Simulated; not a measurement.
# Collinear magnetic orders of LaCo2As2, part 2 of 2

Aim: find out whether LaCo2As2 carries moments, and which collinear order costs least.

Plane-wave spin-polarised DFT; first run at PBEsol; each input names its own settings.

So far, largest site moment (μB): step 2 (run 1 (ferro ++)) 0.759; step 4 (order 3, typed as antiferro q=(0,1/2,0) +−+−) 0.460.

In doubt: couplings from runs with rigid moments are approximate, which bears on exchange couplings and what follows from them.

### 5. Start 4: antiferro q=(0,0,1/2) +−−+

Level of this step: PBEsol; plane-wave spin-polarised DFT, collinear, PAW, self-consistent single point; PAW set soft_1.

A self-consistent run from these starting moments shows which magnetic state they lead to.

This order needs a doubled cell of 10 atoms.

This run holds the same structure in another cell (b 11.974 → 5.987 Å, c 5.987 → 11.974 Å).

The input, input.yaml:

```yaml
crystal:
  lattice:
    - [-2.0222, 2.0222, 5.26]
    - [2.0222, -2.0222, 5.26]
    - [4.0444, 4.0444, -10.52]
  atoms:
    - { symbol: La, position: [0.0, 0.0, 0.0] }
    - { symbol: La, position: [0.0, 0.0, 0.5] }
    - { symbol: Co, position: [0.75, 0.25, 0.25], spin: 2.0 }
    - { symbol: Co, position: [0.75, 0.25, 0.75], spin: -2.0 }
    - { symbol: Co, position: [0.25, 0.75, 0.25], spin: -2.0 }
    - { symbol: Co, position: [0.25, 0.75, 0.75], spin: 2.0 }
    - { symbol: As, position: [0.36199, 0.36199, 0.0] }
    - { symbol: As, position: [0.36199, 0.36199, 0.5] }
    - { symbol: As, position: [0.63801, 0.63801, 0.0] }
    - { symbol: As, position: [0.63801, 0.63801, 0.5] }
magnetization:
  spin_polarized: true
kpoints:
  mp_grid: { grid: [14, 14, 7] }
hamiltonian:
  xc: pbesol
  pseudopotentials: { kind: paw, paw: { folder: soft_1 }, xc_functional: pbe }
scf:
  occupations: { method: fermi_dirac, width: 0.1 }
  lower_state_search: "off"
checkpoint:
  write: ground.run
  compress: false
  write_wavefunctions: false
  write_every: 100000
```

Command:

```sh
> dft run input.yaml --threads 4 --pin off --max-ram 8192MiB --backend cpu --events-out ev --progress --plain --runs-dir out
```

Numbers of over 12 decimals in the logs are rounded to 6 here.

What it wrote:

```text
[...]
Crystal: 10 atoms, lattice volume = 172.077 Å³
Basis set: ecut = 420 eV, 3363 PW (Γ), FFT grids on a1+a2+a3, a2, −a1+a2
Bands: 95, of which v1, the nominal top of the filled ones, is band 75 counted from 1 (74 counted from 0)
Symmetry: 8 space group operations
[...]
k-points: 228 of 1372
[...]
Starting moments: Σ|m| = 8 μB on 4 of 10 sites
[...]
Free energy (F): -51954.903247 eV
[...]
Internal energy: -51954.575298 eV  (E = F + TS)
E sigma→0 (E₀):  -51954.739273 eV
Entropy (-TS):   -0.327948 eV (-32.795 meV/atom)
Fermi energy:    14.811228 eV
[...]
[key lines of the parts left out:]
SCF converged after 20 iterations
Magnetization: 0.0000 μB (75.0000 up, 75.0000 down)
```

Wall time 2.3 min (4 threads of Arm Neoverse V1, shared host); peak memory 3.7 GiB.

The run ends antiferromagnetic, with moments up to 0.542 μB, 13.5 meV an atom above the first run in free energy.

### 6. Order 5, typed as antiferro q=(0,0,1/2) +−+−

A self-consistent run from these starting moments shows which magnetic state they lead to.

The cell is doubled to 10 atoms to hold this order.

input.yaml: that of step 5 with these lines changed.

```diff
@@ -10,4 +10,4 @@
     - { symbol: Co, position: [0.75, 0.25, 0.75], spin: -2.0 }
-    - { symbol: Co, position: [0.25, 0.75, 0.25], spin: -2.0 }
-    - { symbol: Co, position: [0.25, 0.75, 0.75], spin: 2.0 }
+    - { symbol: Co, position: [0.25, 0.75, 0.25], spin: 2.0 }
+    - { symbol: Co, position: [0.25, 0.75, 0.75], spin: -2.0 }
     - { symbol: As, position: [0.36199, 0.36199, 0.0] }
```

What it wrote:

```text
[...]
Crystal: 10 atoms, lattice volume = 172.077 Å³
Basis set: ecut = 420 eV, 3363 PW (Γ), FFT grids on a1+a2+a3, a2, −a1+a2
Bands: 95, of which v1, the nominal top of the filled ones, is band 75 counted from 1 (74 counted from 0)
Symmetry: 8 space group operations
[...]
k-points: 228 of 1372
[...]
Starting moments: Σ|m| = 8 μB on 4 of 10 sites
[...]
Free energy (F): -51954.902822 eV
[...]
Internal energy: -51954.575994 eV  (E = F + TS)
E sigma→0 (E₀):  -51954.739408 eV
Entropy (-TS):   -0.326828 eV (-32.683 meV/atom)
Fermi energy:    14.809791 eV
[...]
[key lines of the parts left out:]
SCF converged after 19 iterations
Magnetization: 0.0000 μB (75.0000 up, 75.0000 down)
```

Run time: 2.2 min. Hardware: 4 threads; peak memory 3.7 GiB.

The run ends antiferromagnetic, with moments up to 0.541 μB, 13.5 meV an atom above the first run in free energy.

### 7. Ranking

Lowest of the starts tried; no proof of the ground state; «order kept» is no where a typed moment turned over or fell under 0.15 μB. Ranking, by row:

| typed order | final state | order kept | energy over the lowest (meV an atom) | energy (meV a magnetic atom) | largest moment (μB) | net moment (μB a cell) | atoms |
| --- | --- | --- | --- | --- | --- | --- | --- |
| ferro ++ | ferromagnetic | yes | 0 | 0 | 0.759 | 1.587 | 5 |
| antiferro q=(0,0,1/2) +--+ | antiferromagnetic | yes | 13.46 | 33.66 | 0.542 | 0 | 10 |
| antiferro q=(0,0,1/2) +-+- | antiferromagnetic | yes | 13.51 | 33.76 | 0.541 | 0 | 10 |
| antiferro q=(0,1/2,0) +-+- | antiferromagnetic | yes | 16.78 | 41.96 | 0.46 | 0 | 10 |
| antiferro +- | non-magnetic | no | 18.48 | 46.21 | 0 | 0 | 5 |

### 8. Check by the couplings

Couplings from a run on the lowest state (rigid moments), the nearest shells, then any above a tenth of the largest J:

```
 pair  distance (Å)  mean J (meV)  range within the shell (meV)
Co–Co          2.86          8.44                             0
Co–Co          4.04       -0.0959                             0
Co–Co          5.26       -0.0378                             0
Co–Co          5.72          1.27                             0
Co–Co          5.99       -0.0117                             0
Co–Co          6.39        -0.175                             0
Co–Co          6.64        0.0819                          0.43
Co–Co          7.77        0.0717                             0
```

With E = −Σ J e·e over ordered pairs, summed pair by pair out to 11.79 Å, the orders cost (meV a magnetic atom):

| typed order | self-consistent | from the couplings |
| --- | --- | --- |
| ferro ++ | 0.0 | 0.0 |
| antiferro q=(0,0,1/2) +--+ | 33.7 | 33.1 |
| antiferro q=(0,0,1/2) +-+- | 33.8 | 33.7 |
| antiferro q=(0,1/2,0) +-+- | 42.0 | 42.8 |

### 9. What came out

```json
{"lowest state found": "ferromagnetic (typed ferro ++)", "largest site moment in that state": "0.759 μB", "net moment a cell in that state": "1.59 μB", "next state": "antiferromagnetic, 33.7 meV a magnetic atom higher"}
```

In words: Of the runs that finished, the ferromagnetic state from the start «ferro ++» lies lowest, with moments up to 0.759 μB, 34 meV a magnetic atom below the next, an antiferromagnetic state. 1 of 5 starts lost or turned typed moments, so their energies belong to the state reached, not the one typed. The couplings rank the orders as the self-consistent runs do; the largest miss is 0.832 meV, on an order at 42.0 meV. These are free energies at a smearing of 0.1 eV; extrapolated to zero width the step to the next state is 47.0 meV a magnetic atom.

What this leaves open: Only free energies at a smearing of 0.1 eV are compared; with states at the Fermi level the differences shift at zero width. Only 5 distinct collinear end states were compared; further patterns, canted and longer-period orders are not in the ranking. The cell is a database entry; whether it is the phase that this substance takes at low temperature was not checked, so the results belong to this structure alone. The program's own search for lower states was off in the run that this rests on.

[Logs and program files are shortened in this print: banners, set-up blocks, solver, clock and traceback lines can be left out without a mark of their own.]

[Logs are printed without paths, hosts, clocks, repeated set-up lines and the standing remarks that a program may print on its own settings, such as how far it seeks lower states.]

[Hosts, paths, dates, database ids (printed as entryN), source tags and the programs' standing remarks are cut or masked in the printed files.]

[Where a cell is said to come from a database of computed structures, the database is the Materials Project.]
